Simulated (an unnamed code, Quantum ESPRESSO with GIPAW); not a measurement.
# CH4: reducing one 1H shielding tensor by hand

A GIPAW calculation (PBEsol, plane-wave PAW, Quantum ESPRESSO with GIPAW in a patched development version; no macroscopic shape term) gives this shielding tensor, in ppm and Cartesian axes, for one H site of CH4 (atom 2; bound to C; site symmetry 3m):

```
     26.339        3.247        3.247
      3.247       26.339        3.247
      3.247        3.247       26.339
```

The cell is the I-43m form of a database entry, atoms relaxed, static and at 0 K.

Shifts follow from reference lines fitted to measured solids with this functional and these files. 1H: δ = (29.71 − σ) / 1.204, zero at TMS, fitted to 11 measured values, from Ca(BH4)2, Ca(OH)2, CsH2PO4, LiBH4, LiH, MgH2, NaH, NaOH and NH4H2PO4, with a scatter of 0.61 ppm r.m.s., with σ taken with the shape term of a sphere (4.2 ppm here). Kinds of site that fitted badly were split off after the misses were seen, so the scatter is that of the points kept.

**Task.** Find the isotropic shielding, the principal values, span and skew, and the reduced anisotropy and asymmetry, and turn them into shifts.

1. The isotropic value is a third of the trace: (26.339 + 26.339 + 26.339) / 3 = 26.34 ppm.

2. Line positions depend to first order on the symmetric part alone, (σ + σᵀ)/2, which here differs from the tensor by rounding at most. Less the isotropic value it is

```
      0.000        3.247        3.247
      3.247        0.000        3.247
      3.247        3.247        0.000
```

3. For this traceless matrix D, let p = tr(D²)/6 = 10.54 and q = det(D)/2 = 34.23. With φ = arccos(q / p^(3/2)) / 3 = 0.00°, the eigenvalues are 2√p cos(φ + 120°·m): 6.49, -3.25 and -3.25. So σ11 = 23.09, σ22 = 23.09 and σ33 = 32.83 ppm.

4. Span Ω = σ33 − σ11 = 9.74 ppm. Skew κ = 3(σ_iso − σ22)/Ω = 1.00.

5. In the Haeberlen order, zz is the value farthest from σ_iso (32.83), yy the nearest (23.09). The reduced anisotropy is σ_zz − σ_iso = 6.49 ppm and η = (σ_yy − σ_xx)/(σ_zz − σ_iso) = 0.00. η = 0 and κ = ±1 follow from the axis through the site.

6. On the shift scale δ = (29.71 − σ − 4.24) / 1.204: δ_iso = -0.72 ppm, δ11 = 1.98, δ22 = 1.98, δ33 = -6.11 ppm. From the shielding alone, a static powder pattern of a rigid site has its edges at δ11 and δ33 and its peak at δ22; dipolar couplings among these abundant spins would blur it. The line's scatter, 0.61 ppm, is the least error to expect on δ_iso. The slope was fitted to isotropic values, so its use on principal values is an assumption. The sphere's term is a rough estimate taken as isotropic; its anisotropy can move the principal values by a few ppm, most in hexagonal and trigonal cells, where this build's susceptibility is unreliable.

Measured cost of this study's runs, whether or not they are used above (PBEsol, H4C, 5 atoms, k-mesh 5×5×5, cutoff 55 Ry), all on 4 MPI ranks of Arm Neoverse N1, shared host:

| program | run | wall time |
| --- | --- | --- |
| Quantum ESPRESSO | SCF | 11 s |
| Quantum ESPRESSO's gipaw.x | NMR shieldings | 18 s |

Each time is that of one step. Some steps read the files of earlier runs, which need not all be listed here.

[Banner, clock, file and message-heading lines were taken out of the pw.x and gipaw.x logs.]

[Logs are printed without paths, hosts, clocks, repeated set-up lines and the standing remarks that a program may print on its own settings, such as how far it seeks lower states.]

[Hosts, paths, dates, database ids (printed as entryN), source tags and the programs' standing remarks are cut or masked in the printed files.]

[This study's Quantum ESPRESSO runs used a patched development version (8.0dev).]
